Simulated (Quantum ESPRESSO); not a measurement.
**Monolayer ZrBr: surface electronic structure**

Wanted: the bands by layer, the work function or ionisation potential, and valence spectra of monolayer ZrBr.

Method: DFT, PBEsol, plane waves, ultrasoft GBRV pseudopotentials, scalar-relativistic, in the first sound run; inputs show where later runs differ, in Quantum ESPRESSO 7.5.

## 1. The starting structure

The structure is monoclinic, space group C2/m (No. 12). Conventional cell: a = 6.109 Å, b = 3.543 Å, c = 10.037 Å, α = 90.00°, β = 105.62°, γ = 90.00°. Zr has 3 Br at 2.78 Å and 3 Zr at 3.10 Å nearest. Br has 3 Zr at 2.78 Å nearest. Farther neighbours and most contacts between anions are not listed.

## 2. The crystal that the slab is cut from

The crystal itself, as given and without relaxation, is the reference for what the surface changes.

The input, scf.in:

```
&control
  calculation = 'scf'
  prefix = 'pes'
  outdir = './tmp'
  pseudo_dir = './pp'
  tprnfor = .true.
  tstress = .true.
/
&system
  ibrav = 0
  nat = 4
  ntyp = 2
  ecutwfc = 40.0
  ecutrho = 200.0
  occupations = 'smearing'
  nbnd = 23
  smearing = 'fd'
  degauss = 0.00367
/
&electrons
  conv_thr = 4e-09
  mixing_beta = 0.5
  electron_maxstep = 120
/
ATOMIC_SPECIES
Zr 91.2240 zr_pbesol_v1.uspp.F.UPF
Br 79.9040 br_pbesol_v1.4.uspp.F.UPF
CELL_PARAMETERS angstrom
 3.054612485 -1.771660120 0.000000000
 3.054612485 1.771660120 0.000000000
 -2.702950428 0.000000000 9.665960387
ATOMIC_POSITIONS crystal
Zr 0.279401640 0.279401640 0.379322370
Zr 0.720598360 0.720598360 0.620677630
Br 0.859059670 0.859059670 0.184396080
Br 0.140940330 0.140940330 0.815603920
K_POINTS automatic
8 8 4 0 0 0
```

Started as:

```console
> OMP_NUM_THREADS=1 mpirun -n 8 pw.x -nk 8 -in scf.in > scf.out
```

What it wrote:

```text
Program PWSCF v.7.5 starts

     This program is part of the open-source Quantum ESPRESSO suite
     for quantum simulation of materials; please cite
         "P. Giannozzi et al., J. Phys.:Condens. Matter 21 395502 (2009);
         "P. Giannozzi et al., J. Phys.:Condens. Matter 29 465901 (2017);
         "P. Giannozzi et al., J. Chem. Phys. 152 154105 (2020);
          URL
     in publications or presentations arising from this work. More details at

     Parallel version (MPI & OpenMP), running on       8 processor cores
     Number of MPI processes:                 8
     Threads/MPI process:                     1

     MPI processes distributed on     1 nodes
     19366 MiB available memory on the printing compute node when the environment starts

     Current dimensions of program PWSCF are:
     Max number of different atomic species (ntypx) = 10
     Max number of k-points (npk) =  40000
     Max angular momentum in pseudopotentials (lmaxx) =  4
     Message from routine setup:
     using ibrav=0 with symmetry is DISCOURAGED, use correct ibrav instead

     K-points division:     npool     =       8
     Subspace diagonalization in iterative solution of the eigenvalue problem:
     a serial algorithm will be used

     G-vector sticks info
     --------------------
     sticks:   dense  smooth     PW     G-vecs:    dense   smooth      PW
     Sum         611     499    163                33609    24249    4415

     Using Slab Decomposition

     bravais-lattice index     =            0
     lattice parameter (alat)  =       6.6730  a.u.
     unit-cell volume          =     706.0056 (a.u.)^3
     number of atoms/cell      =            4
     number of atomic types    =            2
     number of electrons       =        38.00
     number of Kohn-Sham states=           23
     kinetic-energy cutoff     =      40.0000  Ry
     charge density cutoff     =     200.0000  Ry
     scf convergence threshold =      4.0E-09
     mixing beta               =       0.5000
     number of iterations used =            8  plain     mixing
     Exchange-correlation= SLA  PW   PSX  PSC
                           (   1   4  10   8   0   0   0)

     celldm(1)=   6.673018  celldm(2)=   0.000000  celldm(3)=   0.000000
     celldm(4)=   0.000000  celldm(5)=   0.000000  celldm(6)=   0.000000

     crystal axes: (cart. coord. in units of alat)
               a(1) = (   0.865033  -0.501715   0.000000 )
               a(2) = (   0.865033   0.501715   0.000000 )
               a(3) = (  -0.765446   0.000000   2.737295 )

     reciprocal axes: (cart. coord. in units 2 pi/alat)
               b(1) = (  0.578013 -0.996582  0.161633 )
               b(2) = (  0.578013  0.996582  0.161633 )
               b(3) = ( -0.000000  0.000000  0.365324 )

     PseudoPot. # 1 for Zr read from file:
     ./pp/zr_pbesol_v1.uspp.F.UPF
     Pseudo is Ultrasoft + core correction, Zval = 12.0
     Generated by new atomic code, or converted to UPF format
     Using radial grid of  887 points,  6 beta functions with:
                l(1) =   0
                l(2) =   0
                l(3) =   1
                l(4) =   1
                l(5) =   2
                l(6) =   2
     Q(r) pseudized with  6 coefficients,  rinner =    1.200   1.200   1.200
                                                       1.200   1.200

     PseudoPot. # 2 for Br read from file:
     ./pp/br_pbesol_v1.4.uspp.F.UPF
     Pseudo is Ultrasoft + core correction, Zval =  7.0
     Generated by new atomic code, or converted to UPF format
     Using radial grid of  879 points,  6 beta functions with:
                l(1) =   0
                l(2) =   0
                l(3) =   1
                l(4) =   1
                l(5) =   2
                l(6) =   2
     Q(r) pseudized with  8 coefficients,  rinner =    1.200   1.200   1.200
                                                       1.200   1.200

     atomic species   valence    mass     pseudopotential
     Zr               12.00    91.22400     Zr( 1.00)
     Br                7.00    79.90400     Br( 1.00)

      4 Sym. Ops., with inversion, found

   Cartesian axes

     site n.     atom                  positions (alat units)
         1        Zr     tau(   1) = (   0.1930324  -0.0000000   1.0383172  )
         2        Zr     tau(   2) = (   0.7715875   0.0000000   1.6989777  )
         3        Br     tau(   3) = (   1.3450847   0.0000000   0.5047464  )
         4        Br     tau(   4) = (  -0.3804648   0.0000000   2.2325484  )

     number of k points=    78  Fermi-Dirac smearing, width (Ry)=  0.0037
                       cart. coord. in units 2pi/alat
        k(    1) = (   0.0000000   0.0000000   0.0000000), wk =   0.0078125
        k(    2) = (   0.0000000   0.0000000   0.0913310), wk =   0.0156250
        k(    3) = (   0.0000000   0.0000000  -0.1826621), wk =   0.0078125
        k(    4) = (   0.0722516   0.1245727   0.0202041), wk =   0.0312500
        k(    5) = (   0.0722516   0.1245727   0.1115352), wk =   0.0312500
        k(    6) = (   0.0722516   0.1245727  -0.1624579), wk =   0.0312500
        k(    7) = (   0.0722516   0.1245727  -0.0711269), wk =   0.0312500
        k(    8) = (   0.1445031   0.2491455   0.0404083), wk =   0.0312500
        k(    9) = (   0.1445031   0.2491455   0.1317393), wk =   0.0312500
        k(   10) = (   0.1445031   0.2491455  -0.1422538), wk =   0.0312500
        k(   11) = (   0.1445031   0.2491455  -0.0509228), wk =   0.0312500
        k(   12) = (   0.2167547   0.3737182   0.0606124), wk =   0.0312500
        k(   13) = (   0.2167547   0.3737182   0.1519435), wk =   0.0312500
        k(   14) = (   0.2167547   0.3737182  -0.1220497), wk =   0.0312500
        k(   15) = (   0.2167547   0.3737182  -0.0307186), wk =   0.0312500
        k(   16) = (  -0.2890063  -0.4982910  -0.0808166), wk =   0.0156250
[...]
k(   71) = (  -0.0722516  -0.8720092  -0.2028662), wk =   0.0312500
        k(   72) = (  -0.0722516  -0.8720092  -0.1115352), wk =   0.0312500
        k(   73) = (   0.0000000  -0.7474365   0.0000000), wk =   0.0156250
        k(   74) = (   0.0000000  -0.7474365   0.0913310), wk =   0.0312500
        k(   75) = (   0.0000000  -0.7474365  -0.1826621), wk =   0.0156250
        k(   76) = (  -0.5780126   0.0000000  -0.1616331), wk =   0.0078125
        k(   77) = (  -0.5780126   0.0000000  -0.0703021), wk =   0.0156250
        k(   78) = (  -0.5780126   0.0000000  -0.3442952), wk =   0.0078125

     Dense  grid:    33609 G-vectors     FFT dimensions: (  32,  32,  90)

[...]
k = 0.2168 0.1246 0.0606 (  3009 PWs)   bands (ev):

[...]
k = 0.2168 0.1246 0.1519 (  3020 PWs)   bands (ev):

[...]
k = 0.2168 0.1246-0.1220 (  3021 PWs)   bands (ev):

[...]
k = 0.2168 0.1246-0.0307 (  3013 PWs)   bands (ev):

[...]
k = 0.2890 0.2491 0.0808 (  3003 PWs)   bands (ev):

[...]
k = 0.2890 0.2491 0.1721 (  3011 PWs)   bands (ev):

[...]
k = 0.2890 0.2491-0.1018 (  3018 PWs)   bands (ev):

[...]
k = 0.2890 0.2491-0.0105 (  3015 PWs)   bands (ev):

[...]
k =-0.2168-0.6229-0.0606 (  3019 PWs)   bands (ev):

[...]
k =-0.2168-0.6229 0.0307 (  3018 PWs)   bands (ev):

[...]
k =-0.2168-0.6229-0.2433 (  3018 PWs)   bands (ev):

[...]
k =-0.2168-0.6229-0.1519 (  3016 PWs)   bands (ev):

[...]
k =-0.1445-0.4983-0.0404 (  3017 PWs)   bands (ev):

[...]
k =-0.1445-0.4983 0.0509 (  3012 PWs)   bands (ev):

[...]
k =-0.1445-0.4983-0.2231 (  3019 PWs)   bands (ev):

[...]
k =-0.1445-0.4983-0.1317 (  3017 PWs)   bands (ev):

[...]
k =-0.0723-0.3737-0.0202 (  3010 PWs)   bands (ev):

[...]
k =-0.0723-0.3737 0.0711 (  3025 PWs)   bands (ev):

[...]
k =-0.0723-0.3737-0.2029 (  3010 PWs)   bands (ev):

[...]
k =-0.0723-0.3737-0.1115 (  3017 PWs)   bands (ev):

[...]
k = 0.0000-0.2491 0.0000 (  3017 PWs)   bands (ev):

[...]
k = 0.0000-0.2491 0.0913 (  3023 PWs)   bands (ev):

[...]
k = 0.0000-0.2491-0.1827 (  3016 PWs)   bands (ev):

[...]
k = 0.2890 0.0000 0.0808 (  3007 PWs)   bands (ev):

[...]
k = 0.2890 0.0000 0.1721 (  3011 PWs)   bands (ev):

[...]
k = 0.2890 0.0000-0.1018 (  3012 PWs)   bands (ev):

[...]
k = 0.2890 0.0000-0.0105 (  3004 PWs)   bands (ev):

[...]
k = 0.3613 0.1246 0.1010 (  3019 PWs)   bands (ev):

[...]
k = 0.3613 0.1246 0.1924 (  3020 PWs)   bands (ev):

[...]
k = 0.3613 0.1246-0.0816 (  3016 PWs)   bands (ev):

[...]
k = 0.3613 0.1246 0.0097 (  3007 PWs)   bands (ev):

[...]
k =-0.1445-0.7474-0.0404 (  3003 PWs)   bands (ev):

[...]
k =-0.1445-0.7474 0.0509 (  3008 PWs)   bands (ev):

[...]
k =-0.1445-0.7474-0.2231 (  3013 PWs)   bands (ev):

[...]
k =-0.1445-0.7474-0.1317 (  3007 PWs)   bands (ev):

[...]
k =-0.0723-0.6229-0.0202 (  3010 PWs)   bands (ev):

[...]
k =-0.0723-0.6229 0.0711 (  3019 PWs)   bands (ev):

[...]
k =-0.0723-0.6229-0.2029 (  3015 PWs)   bands (ev):

[...]
k =-0.0723-0.6229-0.1115 (  3019 PWs)   bands (ev):

[...]
k = 0.0000-0.4983 0.0000 (  3009 PWs)   bands (ev):

[...]
k = 0.0000-0.4983 0.0913 (  3015 PWs)   bands (ev):

[...]
k = 0.0000-0.4983-0.1827 (  3022 PWs)   bands (ev):

[...]
k = 0.4335-0.0000 0.1212 (  3019 PWs)   bands (ev):

[...]
k = 0.4335-0.0000 0.2126 (  3021 PWs)   bands (ev):

[...]
k = 0.4335-0.0000-0.0614 (  3015 PWs)   bands (ev):

[...]
k = 0.4335-0.0000 0.0299 (  3014 PWs)   bands (ev):

[...]
k =-0.0723-0.8720-0.0202 (  3013 PWs)   bands (ev):

[...]
k =-0.0723-0.8720 0.0711 (  3018 PWs)   bands (ev):

[...]
k =-0.0723-0.8720-0.2029 (  3013 PWs)   bands (ev):

[...]
7.6356   8.3264   8.5552  10.1362  10.4148  11.5800  12.1069

          k =-0.0723-0.8720-0.1115 (  3018 PWs)   bands (ev):

[...]
7.6288   8.3563   8.5656  10.1503  10.3899  11.5855  12.1376

          k = 0.0000-0.7474 0.0000 (  3010 PWs)   bands (ev):

[...]
7.8089   8.4941   8.5983  10.4071  10.7724  11.5836  11.9417

          k = 0.0000-0.7474 0.0913 (  3011 PWs)   bands (ev):

[...]
7.8101   8.4931   8.5785  10.4744  10.7402  11.5436  11.8201

          k = 0.0000-0.7474-0.1827 (  3026 PWs)   bands (ev):

   -39.8249 -39.8112 -18.1258 -18.1207 -18.0265 -17.8190 -17.7432 -17.7340
    -6.9427  -6.8924   3.2714   3.3749   4.0326   4.0603   4.4432   4.7068
     7.8114   8.4928   8.5579  10.5829  10.6682  11.5064  11.7202

          k =-0.5780 0.0000-0.1616 (  3028 PWs)   bands (ev):

   -39.8369 -39.8045 -18.1745 -18.1700 -17.8862 -17.8104 -17.7677 -17.6950
    -7.0201  -6.9427   2.7911   2.9399   4.1041   4.6373   5.2390   5.4223
     7.4519   8.4624   8.4943   9.7636  10.3869  12.6893  12.8224

          k =-0.5780 0.0000-0.0703 (  3027 PWs)   bands (ev):

   -39.8369 -39.8045 -18.1745 -18.1700 -17.8862 -17.8104 -17.7677 -17.6950
    -7.0171  -6.9458   2.7884   2.9378   4.1259   4.6210   5.2644   5.3939
     7.4702   8.4419   8.4854   9.7565  10.4125  12.6900  12.8100

          k =-0.5780 0.0000-0.3443 (  3026 PWs)   bands (ev):

   -39.8369 -39.8045 -18.1744 -18.1700 -17.8862 -17.8104 -17.7677 -17.6950
    -7.0138  -6.9491   2.7861   2.9353   4.1497   4.6029   5.3268   5.3284
     7.4891   8.4408   8.4560   9.7502  10.4389  12.4710  12.6925

     the Fermi energy is     9.6693 ev

!    total energy              =    -279.59112691 Ry
     estimated scf accuracy    <          3.5E-10 Ry
     smearing contrib. (-TS)   =      -0.00041585 Ry
     internal energy E=F+TS    =    -279.59071106 Ry

     The total energy is F=E-TS. E is the sum of the following terms:
     one-electron contribution =    -117.21665031 Ry
     hartree contribution      =      71.43486883 Ry
     xc contribution           =     -74.64712160 Ry
     ewald contribution        =    -159.16180798 Ry

     convergence has been achieved in  17 iterations

     negative rho (up, down):  1.216E-01 0.000E+00

     Forces acting on atoms (cartesian axes, Ry/au):

     atom    1 type  1   force =    -0.00001489   -0.00000000   -0.00495552
     atom    2 type  1   force =     0.00001489    0.00000000    0.00495552
     atom    3 type  2   force =     0.00028956   -0.00000000    0.01071024
     atom    4 type  2   force =    -0.00028956    0.00000000   -0.01071024

     Total force =     0.016694     Total SCF correction =     0.000062

     Computing stress (Cartesian axis) and pressure

     negative rho (up, down):  1.216E-01 0.000E+00
          total   stress  (Ry/bohr**3)                   (kbar)     P=      -26.25
  -0.00019276  -0.00000000  -0.00000055          -28.36       -0.00       -0.08
  -0.00000000  -0.00020328  -0.00000000           -0.00      -29.90       -0.00
  -0.00000055  -0.00000000  -0.00013933           -0.08       -0.00      -20.50

     XML data file, charge density, pseudopotentials, collected wavefunctions

     Called by init_run:

     Called by electrons:

     Called by c_bands:

     Called by *egterg:

     Called by h_psi:
                                        0.00s GPU  (    1012 calls)

     General routines

     Parallel routines

=------------------------------------------------------------------------------=
   JOB DONE.
=------------------------------------------------------------------------------=
```

Elapsed: 55 s, on 8 MPI ranks of Arm Neoverse N1, shared host.

This step gave:

```yaml
free_energy: -3804.0311 eV
fermi_energy: 9.669 eV
pressure: -2.625 GPa
```

The run ends at a pressure of -2.62 GPa, with forces up to 0.28 eV/Å.

(Part 1 of 10 ends here.)

[Logs are printed without paths, hosts, clocks, repeated set-up lines and the standing remarks that a program may print on its own settings, such as how far it seeks lower states.]

[Hosts, paths, dates, database ids (printed as entryN), source tags and the programs' standing remarks are cut or masked in the printed files.]

[Maps of the electrostatic potential energy from the unnamed code leave out the sawtooth potential of an applied field or a dipole correction, so their vacuum need not be flat; work functions include it.]
